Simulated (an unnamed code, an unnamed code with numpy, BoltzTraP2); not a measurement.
## WN2: electron mobility, acoustic against temperature, fitted and tested on a withheld row

System: WN2, 1 W and 2 N in the cell, space group P-6m2. Cell as run: a = 2.878, b = 2.878, c = 3.867 Å, angles 90.0, 90.0, 120.0°, 3 atoms. From the study “WN2: polar coupling, polarons and model mobilities”.

Method: DFT LDA, scalar-relativistic, plane waves, PAW (unnamed code). Settings shared by all rows: cutoff 420 eV. The relaxation-time mobilities include in-scattering, computed again from the inputs after a first pass without it. Two models stand side by side: the polaron model dresses the carrier and counts polar modes alone, while the relaxation-time model keeps the bare mass and adds acoustic and impurity scattering, so their mobilities need not agree. Hellwarth's formula also reads low where kT is well under the phonon energy, by about 3kT/2ħω. These are closed-form models on parabolic, isotropic bands, good for trends.

Models at n = N_ionised = 1e16 cm^-3; no intervalley or optical deformation scattering.

The table, with one value held back:

```csv
temperature (K),"electron mobility, acoustic (cm²/Vs)"
100,25000
150,13600
200,8840
300,4810
400,3130
500,2240
700,?
```

Fit the rows given and predict the electron mobility, acoustic at temperature = 700 K.

**Law.** Phonon-limited mobilities often follow a power of the temperature over a limited range, a straight line of ln μ against ln T. Only rows from 200 K up are used. In symbols, ln μ = c0 + c1 ln T, with electron mobility, acoustic in cm²/Vs.

**Fit.** Least squares on 4 rows: the means are 5.80205 for ln T and 8.33212 for ln μ; the sums about the means are Sxx = 0.469506 and Sxy = -0.703251. So c1 = Sxy/Sxx = -1.4979 and c0 = 8.33212 − c1 × 5.80205 = 17.023.

```csv
temperature (K),ln T,ln μ,computed,fit,computed − fit
200,5.2983,9.0870,8840,8836.8,3.2
300,5.7038,8.4785,4810,4814.0,-4.0
400,5.9915,8.0488,3130,3128.6,1.4
500,6.2146,7.7142,2240,2239.8,0.2
```

The exponent is c1 = -1.5, so μ goes as T^-1.5 over this range. This recovers the T^(−3/2) law that the deformation-potential formula has built in.

**Prediction.** At temperature = 700 K, ln T = 6.5511, the fit gives ln μ = 7.2101, so the law predicts 1353.0 cm²/Vs. The computed value is 1350 cm²/Vs, 3.0 below the prediction. The row lies beyond the fitted rows, so this is an extrapolation.

Wall times in the study that this comes from, which may hold more runs than are used here (LDA, WN2, 3 atoms), all on 2 threads of Arm Neoverse V2, shared host:

| program | run | k-mesh | cutoff | dense mesh | runs | wall time |
| --- | --- | --- | --- | --- | --- | --- |
| unnamed code | SCF | 9×9×6 | 420 eV | – | 1 | 1.2 s |
| unnamed code | cell relaxation | 9×9×6 | 420 eV | – | 1 | 6.7 s |
| unnamed code | cell relaxation | 12×12×8 | 420 eV | – | 2 | 9.3 to 16 s each |
| unnamed code | SCF, dense-mesh levels and bands, from a saved state | 12×12×8 | 420 eV | 24×24×14 | 1 | 11 s |
| unnamed code | SCF and states at listed k-points, from a saved state | 12×12×8 | 420 eV | – | 3 | 2.8 to 6.3 s each |
| BoltzTraP2 | BoltzTraP2 interpolation and integration | – | – | 24×24×14 | 1 | 8.1 s |
| unnamed code | relaxation of atoms and states at listed k-points | 9×9×6 | 420 eV | – | 6 | 3.7 to 7.4 s each |
| unnamed code | DFPT phonons | 12×12×8 | 420 eV | – | 1 | 68 s |

[Launcher and loader lines and one remark on files are left out of these logs.]

[Logs are printed without paths, hosts, clocks, repeated set-up lines and the standing remarks that a program may print on its own settings, such as how far it seeks lower states.]

[Hosts, paths, dates, database ids (printed as entryN), source tags and the programs' standing remarks are cut or masked in the printed files.]
